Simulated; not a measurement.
# AlCu (Pm-3m): a soft mode frozen in

Which phase does AlCu (Pm-3m) fall into along its unstable mode, and how much energy does it gain?

Calculated with an electronic-structure code; DFT PBEsol, scalar-relativistic, plane waves, PAW.

**1. Starting point**

Symmetry: Pm-3m, No. 221, cubic system. The conventional cell has a = 2.955 Å, b = 2.955 Å, c = 2.955 Å, α = 90.00°, β = 90.00°, γ = 90.00°. Nearest to Al lie 8 Cu at 2.56 Å. Nearest to Cu lie 8 Al at 2.56 Å. Farther neighbours are not listed.

**2. The dispersion**

The cell comes from relaxations at this level that are not shown. Stability and thermal properties need the whole zone. Linear response on a 4×4×4 q mesh gives force constants as far as a supercell of that size would.

input.yaml reads:

```yaml
crystal:
  lattice:
    - [2.9551046821, 0.0, 0.0]
    - [0.0, 2.9551046821, 0.0]
    - [0.0, 0.0, 2.9551046821]
  atoms:
    - { symbol: Al, position: [0.0, 0.0, 0.0] }
    - { symbol: Cu, position: [0.5, 0.5, 0.5] }
kpoints:
  mp_grid: { grid: [12, 12, 12] }
hamiltonian:
  xc: pbesol
scf:
  occupations: { method: methfessel_paxton, width: 0.15 }
output:
  eigenvalues: true
phonons:
  method: dfpt
  qmesh: [4, 4, 4]
  temperatures: { t_max: 1000, t_step: 50 }
  qpath:
    path:
      - [[0.0, 0.0, 0.0], [0.0, 0.5, 0.0], [0.5, 0.5, 0.0], [0.0, 0.0, 0.0], [0.5, 0.5, 0.5], [0.0, 0.5, 0.0]]
      - [[0.5, 0.5, 0.5], [0.5, 0.5, 0.0]]
    npoints: 10
```

Started as:

```sh
$ dft run input.yaml --threads 4 --pin off --max-ram 7168MiB --backend cpu --events-out ev --progress --plain --runs-dir out
```

Numbers of over 12 decimals in the logs are rounded to 6 here.

What it wrote:

```text
Engine: dft, x86_64-unknown-linux-gnu
Pseudopotentials: kind: paw
Pseudopotential: Al, paw, valence charge 3, recommended cutoff 420 eV (normal), Al.paw
Pseudopotential: Cu, paw, valence charge 19, recommended cutoff 420 eV (normal), Cu.paw
Functional definition: PBEsol
  exchange = pbesol_x
  correlation = pbesol_c
Crystal: 2 atoms, lattice volume = 25.806 Å³
Basis set: ecut = 420 eV, 485 PW (Γ), exchange–correlation on 40×40×40 points (8 copies of the dense FFT grid, shifted against one another)
Bands: 15, of which v1, the nominal top of the filled ones, is band 11 counted from 1 (10 counted from 0)
Symmetry: 48 space group operations
k-points: 84 of 1728
Non-local potential: Al, projectors of the file, l = 0: 2, l = 1: 2, l = 2: 1
Non-local potential: Cu, projectors of the file, l = 0: 3, l = 1: 2, l = 2: 3, l = 3: 1
PAW form: soft (Blöchl's): semilocal exchange-correlation on the pseudo side does not see the compensation charge
PAW frozen core: Al, regenerated for the run's functional, and the local potential with it (the file was generated under x = pbe(κ = 0.804, μ = 0.219515), c = pbe(β = 0.066725))
PAW frozen core: Cu, regenerated for the run's functional, and the local potential with it (the file was generated under x = pbe(κ = 0.804, μ = 0.219515), c = pbe(β = 0.066725))
PAW one-centre angular grid: Al, 110 points (default); XC on 64 Gauss nodes
PAW one-centre angular grid: Cu, 590 points (default); XC on 64 Gauss nodes
Initial density: superposition of atomic densities (neutral atoms: chi_scale 0, normalization atom), corrected by the library's trained network
Initial wavefunctions: pseudopotential atomic-orbital guess
Functional: x = pbesol(κ = 0.804, μ = 0.123457), c = pbesol(β = 0.046)
SCF iter   1: F=—  HF=-7113.651350 eV  |F-HF|=—  |Δ(HF+E_count)|=         —  Δρ=1.77e-2  dr2=4.15e-2  ethr=1.77e-3  ⟨swp⟩=4.2  Hψ=5638  notcnv=0
preconditioner: auto → none  [metal: Δε(μ)=0.032 eV  Ē_g=9.944 eV  σ=0.150 eV  W_gap=0.18  n_scr=6 (ndim 8)  ℏωp=27.4 eV  f_vac=0.000  D(μ)=0.53/eV (n_scr^D=0)  sad-step TF]
SCF iter   2: F=—  HF=-7113.643521 eV  |F-HF|=—  |Δ(HF+E_count)|=   7.83e-3  S|Δr|=    0.00e0  Δρ=3.07e-3  dr2=1.27e-3  ethr=1.89e-4  ⟨swp⟩=2.6  Hψ=2526  notcnv=0  defer=1
SCF iter   3: F=—  HF=-7113.643037 eV  |F-HF|=—  |Δ(HF+E_count)|=   4.85e-4  S|Δr|=    0.00e0  Δρ=1.45e-3  dr2=2.73e-4  ethr=5.78e-6  ⟨swp⟩=1.2  Hψ=1270  notcnv=0  defer=1
SCF iter   4: F=—  HF=-7113.642938 eV  |F-HF|=—  |Δ(HF+E_count)|=   9.85e-5  S|Δr|=    0.00e0  Δρ=7.00e-5  dr2=5.72e-7  ethr=1.24e-6  ⟨swp⟩=2.0  Hψ=1819  notcnv=0  defer=2
SCF iter   5: F=—  HF=-7113.642933 eV  |F-HF|=—  |Δ(HF+E_count)|=   5.18e-6  S|Δr|=    0.00e0  Δρ=1.04e-5  dr2=9.71e-9  ethr=2.60e-9  ⟨swp⟩=2.0  Hψ=1798  notcnv=0  defer=2
SCF iter   6: F=—  HF=-7113.642933 eV  |F-HF|=—  |Δ(HF+E_count)|=   1.09e-8  S|Δr|=    0.00e0  Δρ=1.18e-6  dr2=1.44e-10  ethr=4.42e-11  ⟨swp⟩=2.0  Hψ=2185  notcnv=0  defer=2
SCF iter   7: F=-7113.642933 eV  HF=-7113.642933 eV  |F-HF|=0.00e0  |Δ(HF+E_count)|=  1.39e-10  S|Δr|=    0.00e0  Δρ=1.12e-7  dr2=8.16e-13  ethr=1.00e-12  ⟨swp⟩=5.3  Hψ=5189  notcnv=0
SCF 1 converged in 7 iterations: F = -7113.642933 eV  dr2 = 8.16e-13
  greatest PAW one-centre occupation: 1.000 electrons in one spin orbital (limit 2), on the Cu atom at site 1 (counted from 0), in its partial waves of l = 0
Initial density: read from a saved state, or passed on in memory by an earlier SCF of this step, an earlier step, the calling program or the single point that the run made first
iter 1 solved again at ethr=1.10e-9 eV; its pass at ethr=3.10e-3 eV (dr2=2.43e-7 eV) is discarded
SCF iter   1: F=—  HF=-7113.642933 eV  |F-HF|=—  |Δ(HF+E_count)|=         —  Δρ=1.19e-7  dr2=9.76e-13  ethr=1.10e-9  ⟨swp⟩=4.0  Hψ=9950  notcnv=0
preconditioner: auto → none  [metal: Δε(μ)=0.061 eV  Ē_g=10.023 eV  σ=0.150 eV  W_gap=0.33  n_scr=6 (ndim 8)  ℏωp=27.4 eV  f_vac=0.000  D(μ)=0.58/eV (n_scr^D=0)]
SCF iter   2: F=-7113.642933 eV  HF=-7113.642933 eV  |F-HF|=0.00e0  |Δ(HF+E_count)|=   1.17e-7  S|Δr|=    0.00e0  Δρ=6.45e-8  dr2=2.81e-13  ethr=1.00e-12  ⟨swp⟩=5.2  Hψ=4714  notcnv=0
SCF 2 converged in 2 iterations: F = -7113.642933 eV  dr2 = 2.81e-13
phonons: the bands overlap, so this run is a metal and interpolates without the dipole-dipole term. If the crystal is really an insulator or semiconductor, its LO-TO splitting is missing
NSCF: frozen V_eff on 84 k-points
NSCF: frozen V_eff on 196 k-points
DFPT response loops at q = (0, 0, 0) (fractional): preconditioner auto → Kerker (q_TF=auto, 2.657 Å⁻¹) (partly filled bands, converged f_vac=0.000); β = 1.00, the filter's whole step (`scf.mixing.beta` (0.50) is not read by the response loops under this deck's `scf.mixing.preconditioner`; to damp them name `kerker` or `kerker_dos`, under which they read `scf.mixing.beta`, and type it under 1.00, their step now; both keys bind the ground state too); Broyden in place of MSR1
NSCF: frozen V_eff on 1176 k-points
DFPT response loops at q = (0, 0, 0.25) (fractional): mixed as the last ones told, above
NSCF: frozen V_eff on 686 k-points
DFPT response loops at q = (0, 0, -0.5) (fractional): mixed as the last ones told, above
NSCF: frozen V_eff on 2016 k-points
DFPT response loops at q = (0, 0.25, 0.25) (fractional): mixed as the last ones told, above
NSCF: frozen V_eff on 1176 k-points
DFPT response loops at q = (0, 0.25, -0.5) (fractional): mixed as the last ones told, above
NSCF: frozen V_eff on 686 k-points
DFPT response loops at q = (0, -0.5, -0.5) (fractional): mixed as the last ones told, above
NSCF: frozen V_eff on 1872 k-points
DFPT response loops at q = (0.25, 0.25, 0.25) (fractional): mixed as the last ones told, above
NSCF: frozen V_eff on 2016 k-points
DFPT response loops at q = (0.25, 0.25, -0.5) (fractional): mixed as the last ones told, above
NSCF: frozen V_eff on 1176 k-points
DFPT response loops at q = (0.25, -0.5, -0.5) (fractional): mixed as the last ones told, above
NSCF: frozen V_eff on 392 k-points
DFPT response loops at q = (-0.5, -0.5, -0.5) (fractional): mixed as the last ones told, above
SCF converged after 7 iterations
Stability not checked: this state was not tested for a lower state beside it, because cold or Methfessel-Paxton smearing, or corrected tetrahedra, fill the levels in a way that the test cannot read (fill_not_monotonic; see scf.lower_state_search)
Free energy (F): -7113.642933 eV
Harris-Foulkes:  -7113.642933 eV  (|F-HF|=0.00e0)
Internal energy: -7113.642521 eV  (E = F + TS)
E sigma→0 (E₀):  -7113.642830 eV
Entropy (-TS):   -0.000412 eV (-0.206 meV/atom)
Fermi energy:    13.653948 eV
--- Per-component energies (eV) ---
  E_band       = -421.127612
  E_kinetic    = 325.225737
  E_local      = -5147.323707  (includes V_loc(G=0)·N_el)
  E_nonlocal   = 398.365486
  E_hartree    = 2298.857387
  E_xc         = -129.970642
  E_vxc        = -146.608735  (∫ρ·V_xc dr)
  E_paw        = -2078.549947  (= ΣΔE_a)
  E_vpaw       = -448.501483  (= ΣTr[D̂ρ^β])
  E_aug_tail   = 0.000301  (compensation charges beyond the density's cutoff)
  E_ewald      = -2780.472477
  E_core_change = 0.225341  (= ΣΔE_core)
  E_smearing   = -0.000412  (= −TS)
  E_closure    = 0.000000  (closes the sum)
  Σ components = -7113.642933   (vs F -7113.642933, Δ=0.00e0)
--- Band table (eV; the first three rows and the last of 84) ---
  k-point 0: bands = [... 7 lower, 9.6773, 9.6773, 9.6773, 17.5806, 17.5806, 17.5806, 20.0417, 20.0417]
  k-point 1: bands = [... 7 lower, 9.6423, 9.6423, 9.6811, 16.2774, 17.7269, 17.7269, 20.0803, 21.1283]
  k-point 2: bands = [... 7 lower, 9.5498, 9.5498, 9.6916, 14.3158, 18.1542, 18.1542, 20.1941, 22.3161]
  k-point 83: bands = [... 7 lower, 10.1074, 10.1074, 14.2896, 14.2896, 14.2896, 15.7799, 15.9785, 15.9785]
--- Phonons (Γ-DFPT): 2 representative perturbations + reference (Σ response iterations 7) ---
  ASR residual: 9.366e-5 → 0.000e0 eV/Å²; symmetrization residual: 2.670e-6 eV/Å²
  ASR residual per site (eV/Å²): 4.23e-5 9.37e-5
  Γ frequencies (cm⁻¹): 0.00 0.00 0.00 254.01 254.01 254.01
--- Phonons (arbitrary-q DFPT): 10 irreducible q on the 4×4×4 mesh ---
  q = [0.0000, 0.0000, 0.0000] (star 1, of the zone-centre solve; hermiticity 1.19e-6, symmetrization 1.09e-12): -0.00 -0.00 0.00 254.01 254.01 254.01
  q = [0.0000, 0.0000, 0.2500] (star 6, 4 solved perturbations in 1848 linear systems a pass and spin channel, the states on 588 of 1728 k-point pairs; hermiticity 5.85e-7, symmetrization 7.87e-14): 90.63 90.63 115.08 244.09 244.09 291.46
  q = [0.0000, 0.0000, -0.5000] (star 3, 4 solved perturbations in 1078 linear systems a pass and spin channel, the states on 343 of 1728 k-point pairs; hermiticity 7.25e-10, symmetrization 2.31e-10): 129.47 129.47 155.68 230.68 230.68 329.81
  q = [0.0000, 0.2500, 0.2500] (star 12, 4 solved perturbations in 3108 linear systems a pass and spin channel, the states on 1008 of 1728 k-point pairs; hermiticity 7.99e-8, symmetrization 4.07e-13): 29.12 124.65 151.54 241.40 282.67 292.18
  q = [0.0000, 0.2500, -0.5000] (star 12, 6 solved perturbations on 588 of 1728 k-point pairs; hermiticity 8.21e-7, symmetrization 2.29e-9): 98.92 114.41 146.65 235.42 289.17 319.91
  q = [0.0000, -0.5000, -0.5000] (star 3, 4 solved perturbations in 1078 linear systems a pass and spin channel, the states on 343 of 1728 k-point pairs; hermiticity 9.88e-7, symmetrization 1.29e-10): -49.22 -49.22 149.08 236.75 324.88 324.88
  q = [0.2500, 0.2500, 0.2500] (star 8, 2 solved perturbations on 936 of 1728 k-point pairs; hermiticity 1.54e-7, symmetrization 6.20e-13): 81.60 81.60 142.34 277.37 277.37 289.00
  q = [0.2500, 0.2500, -0.5000] (star 12, 4 solved perturbations in 3108 linear systems a pass and spin channel, the states on 1008 of 1728 k-point pairs; hermiticity 6.80e-7, symmetrization 1.74e-8): 88.33 110.14 125.87 257.35 291.00 315.41
  q = [0.2500, -0.5000, -0.5000] (star 6, 4 solved perturbations in 1848 linear systems a pass and spin channel, the states on 588 of 1728 k-point pairs; hermiticity 7.90e-7, symmetrization 4.22e-9): 65.01 65.01 140.66 266.67 305.54 305.54
  q = [-0.5000, -0.5000, -0.5000] (star 1, 2 solved perturbations on 196 of 1728 k-point pairs; hermiticity 2.49e-10, symmetrization 1.24e-10): 121.50 121.50 121.50 284.42 284.42 284.42
  sum rule: each row above includes the acoustic sum rule's correction from the zone centre's row sums; it moved no ω² by more than (0.65 cm⁻¹)²
  mesh force constants: q→R imaginary residual 3.46e-18; ASR residual 9.366e-5 → 0.000e0 eV/Å²; symmetrization residual 3.553e-15 eV/Å²
  interpolated dispersion: 62 rows × 6 modes
  density of states and harmonic sums: on the 24×24×24 q-mesh, interpolated from the force constants of a 4×4×4 supercell (no non-analytic term)
  largest difference from the sums on the solved wave vectors: F 2.48e-2 eV, S 3.24e-5 and C_V 8.33e-6 eV/K
  zero-point energy: 0.071184 eV/cell   skipped modes (ω ≤ 0): 41, of them read as no rigid motion or as one in doubt: 38 (5.165e-2 modes/cell left out, lowest -49.22 cm⁻¹)   left out of the sums: 8.64e-3 of the cell's modes: C_V's classical limit lies that fraction below 3 k_B per atom; for a crystal, a wire or a layer, F and S can be off by more, and a phonons.interpolated_qmesh denser along its periods is the remedy for the sampling
```

Run time: 4.5 min. Hardware: 4 threads of Intel Xeon 6975P-C (Granite Rapids), shared host; peak memory 1.3 GiB; 12 min of CPU time.

Numbers from this step:

```
volume per atom                                         : 12.90 Å³
gap on the k-mesh                                       : 0 eV
sum-rule residual before enforcement                    : 9.37e-5 eV/Å²
lowest frequency on the path                            : -49.22 cm⁻¹
point group                                             : m-3m
highest frequency on the path or at a solved wavevector : 329.8 cm⁻¹
highest optical mode at the zone centre (no LO-TO term) : 254.0 cm⁻¹
lowest optical zone-centre mode                         : 254.0 cm⁻¹
lowest mode on the q mesh (acoustic modes at Γ apart)   : -49.22 cm⁻¹
```

Frequencies (cm⁻¹) solved at each irreducible wavevector; negative means imaginary. Frequencies by wavevector, by row:

| q in reciprocal lattice units | star | mode 1 | mode 2 | mode 3 | mode 4 | mode 5 | mode 6 |
| --- | --- | --- | --- | --- | --- | --- | --- |
| 0 0 0 | 1 | 0 | 0 | 0 | 254 | 254 | 254 |
| 0 0 0.25 | 6 | 90.6 | 90.6 | 115.1 | 244.1 | 244.1 | 291.5 |
| 0 0 -0.5 | 3 | 129.5 | 129.5 | 155.7 | 230.7 | 230.7 | 329.8 |
| 0 0.25 0.25 | 12 | 29.1 | 124.7 | 151.5 | 241.4 | 282.7 | 292.2 |
| 0 0.25 -0.5 | 12 | 98.9 | 114.4 | 146.7 | 235.4 | 289.2 | 319.9 |
| 0 -0.5 -0.5 | 3 | -49.2 | -49.2 | 149.1 | 236.8 | 324.9 | 324.9 |
| 0.25 0.25 0.25 | 8 | 81.6 | 81.6 | 142.3 | 277.4 | 277.4 | 289 |
| 0.25 0.25 -0.5 | 12 | 88.3 | 110.1 | 125.9 | 257.4 | 291 | 315.4 |
| 0.25 -0.5 -0.5 | 6 | 65 | 65 | 140.7 | 266.7 | 305.5 | 305.5 |
| -0.5 -0.5 -0.5 | 1 | 121.5 | 121.5 | 121.5 | 284.4 | 284.4 | 284.4 |

Interpolated from a 4×4×4 q mesh. Phonon branches along the path, in cm⁻¹:

| point | branch 1 | branch 2 | branch 3 | branch 4 | branch 5 | branch 6 |
| --- | --- | --- | --- | --- | --- | --- |
| Γ | 0 | 0 | 0 | 254 | 254 | 254 |
| halfway | 91 | 91 | 115 | 244 | 244 | 292 |
| X | 130 | 130 | 156 | 231 | 231 | 330 |
| halfway | 99 | 114 | 147 | 235 | 289 | 320 |
| M | -49 | -49 | 149 | 237 | 325 | 325 |
| halfway | 29 | 125 | 152 | 241 | 283 | 292 |
| Γ | 0 | 0 | 0 | 254 | 254 | 254 |
| halfway | 82 | 82 | 142 | 277 | 277 | 289 |
| R | 122 | 122 | 122 | 284 | 284 | 284 |
| halfway | 88 | 110 | 126 | 257 | 291 | 315 |
| X | 130 | 130 | 156 | 231 | 231 | 330 |
| jump to R | 122 | 122 | 122 | 284 | 284 | 284 |
| halfway | 65 | 65 | 141 | 267 | 306 | 306 |
| M | -49 | -49 | 149 | 237 | 325 | 325 |

The phonon branches as a text plot (rows in cm⁻¹):

```
    322 |      ***********                          ******    ***
    306 |    **     **    ***            ***      **        **
    290 |   *              ***          *  **********     **
    275 |  *       *          **       ****      **  **    ***
    259 |**       *            ********            **  *
    243 |  ****     ************                     ****     ***
    227 |      *****                                    **
    211 |
    196 |
    180 |
    164 |
    148 |     **** ************      ****               **   ****
    132 |    * *****       ***                      ****** **
    117 |   * *    *      *    *    *    ** ***********   *
    101 |    *      *         *            **    *** *     *
     85 |   *       *    *     **       ***       ***       *
     69 |  *         *                 *                     *
     53 | **         *          ** * **
     38 | *           *    **       *
     22 |*                *  **  * *
      6 |               *      *  *
    -10 |             *         **                            *
    -26 |                *
    -41 |              **                                      **
         Γ      X      M          Γ            R        X|R     M
```

Symmetry leaves 10 wavevectors to solve. The lowest mode among them, the acoustic zeros apart, lies at q = (0, -0.5, -0.5) and is imaginary, 49.2i cm⁻¹, so the energy falls along it.

**3. The mode frozen in, largest atomic shift 0 Å**

The mode followed lies at q = (0, -0.5, -0.5) with frequency 49.2i cm⁻¹ and is 2-fold degenerate, the softest among the wavevectors solved. At small amplitude the distorted cell has space group no. 51 by a symmetry search on the positions. The undistorted cell that holds it gives the zero of energy on the same k mesh.

System of this step: AlCu. It takes space group Pm-3m (No. 221, cubic). Conventional cell: a = 2.955 Å, b = 2.955 Å, c = 2.955 Å, α = 90.00°, β = 90.00°, γ = 90.00°. Nearest to Al lie 8 Cu at 2.56 Å. Nearest to Cu lie 8 Al at 2.56 Å. Farther neighbours are not listed.

input.yaml reads:

```yaml
crystal:
  lattice:
    - [-2.9551046821, 0.0, 0.0]
    - [0.0, -2.9551046821, -2.9551046821]
    - [0.0, -2.9551046821, 2.9551046821]
  atoms:
    - { symbol: Al, position: [0.0, 0.5, 0.5] }
    - { symbol: Al, position: [0.0, 1.0, 0.0] }
    - { symbol: Cu, position: [0.5, 0.0, 0.5] }
    - { symbol: Cu, position: [0.5, 0.5, 0.0] }
kpoints:
  mp_grid: { grid: [14, 10, 10] }
hamiltonian:
  xc: pbesol
scf:
  occupations: { method: methfessel_paxton, width: 0.15 }
output:
  forces: true
  stress: true
  eigenvalues: true
```

What it wrote:

```text
[...]
Crystal: 4 atoms, lattice volume = 51.612 Å³
Basis set: ecut = 420 eV, 985 PW (Γ), exchange–correlation on 40×60×60 points (8 copies of the dense FFT grid, shifted against one another)
Bands: 27, of which v1, the nominal top of the filled ones, is band 22 counted from 1 (21 counted from 0)
Symmetry: 32 space group operations
[...]
k-points: 168 of 1400
[...]
k-point 0: bands = [... 18 lower, 9.7710, 9.7710, 10.0866, 12.7980, 13.6872, 17.5808, 17.5808, 17.5809, ... 1 higher]
  k-point 1: bands = [... 18 lower, 9.6649, 9.6706, 10.3694, 13.0909, 14.0696, 16.9382, 17.1659, 17.6866, ... 1 higher]
  k-point 2: bands = [... 18 lower, 9.6256, 9.6459, 10.8433, 13.3362, 15.3599, 15.8384, 16.3376, 17.9991, ... 1 higher]
  k-point 167: bands = [... 18 lower, 9.7720, 9.7720, 10.0885, 10.0885, 12.7977, 12.7977, 13.6871, 13.6871, ... 1 higher]
[key lines of the parts left out:]
SCF converged after 7 iterations
Free energy (F): -14227.263166 eV
Fermi energy:    13.680837 eV
P = ⅓ Tr σ = 0.1487 GPa (1.487 kbar)
```

Run time: 5.2 s. Hardware: 4 threads; peak memory 0.51 GiB.

This step gave:

| Quantity | Value |
| --- | --- |
| pressure | 0.1487 GPa |
| energy from the undistorted cell | 0 meV/atom |

The run ends at a pressure of 0.15 GPa.

**4. The mode frozen in, largest atomic shift 0.14 Å**

The atoms are moved along the unstable eigenvector, the largest shift by 0.14 Å, with the cell fixed.

input.yaml, the sections that differ from step 3:

```yaml
crystal:
  lattice:
    - [-2.9551046821, 0.0, 0.0]
    - [0.0, -2.9551046821, -2.9551046821]
    - [0.0, -2.9551046821, 2.9551046821]
  atoms:
    - { symbol: Al, position: [0.0, 0.5245259865, 0.5] }
    - { symbol: Al, position: [0.0, 0.9754740135, 0.0] }
    - { symbol: Cu, position: [0.5, 0.0334996421, 0.5] }
    - { symbol: Cu, position: [0.5, 0.4665003579, 0.0] }
# kpoints, hamiltonian, scf, output: as in step 3
```

What it wrote:

```text
[...]
Crystal: 4 atoms, lattice volume = 51.612 Å³
Basis set: ecut = 420 eV, 985 PW (Γ), exchange–correlation on 40×60×60 points (8 copies of the dense FFT grid, shifted against one another)
Bands: 27, of which v1, the nominal top of the filled ones, is band 22 counted from 1 (21 counted from 0)
Symmetry: 8 space group operations
[...]
k-points: 288 of 1400
[...]
k-point 0: bands = [... 18 lower, 9.7663, 10.0389, 10.1423, 12.6830, 13.6169, 17.5809, 17.7243, 17.7928, ... 1 higher]
  k-point 1: bands = [... 18 lower, 9.6990, 9.8961, 10.3982, 12.9238, 14.0432, 17.1034, 17.2943, 17.6866, ... 1 higher]
  k-point 2: bands = [... 18 lower, 9.6643, 9.7562, 10.8126, 13.1160, 15.3517, 16.0129, 16.4594, 17.9985, ... 1 higher]
  k-point 287: bands = [... 18 lower, 9.9347, 9.9347, 10.1693, 10.1693, 12.7673, 12.7673, 13.6265, 13.6265, ... 1 higher]
[key lines of the parts left out:]
SCF converged after 7 iterations
Free energy (F): -14227.275180 eV
Fermi energy:    13.616071 eV
P = ⅓ Tr σ = 0.4176 GPa (4.176 kbar)
```

Run time: 8.4 s. Hardware: 4 threads; peak memory 0.6 GiB.

Numbers from this step:

| Quantity | Value |
| --- | --- |
| pressure | 0.4176 GPa |
| energy from the undistorted cell | -3.035 meV/atom |

The energy, extrapolated to zero smearing, is -3.04 meV/atom against the undistorted cell.

The run ends at a pressure of 0.42 GPa, with forces up to 0.038 eV/Å.

(Continued in part 2 of 2.)

[Logs are printed without paths, hosts, clocks, repeated set-up lines and the standing remarks that a program may print on its own settings, such as how far it seeks lower states.]

[Hosts, paths, dates, database ids (printed as entryN), source tags and the programs' standing remarks are cut or masked in the printed files.]
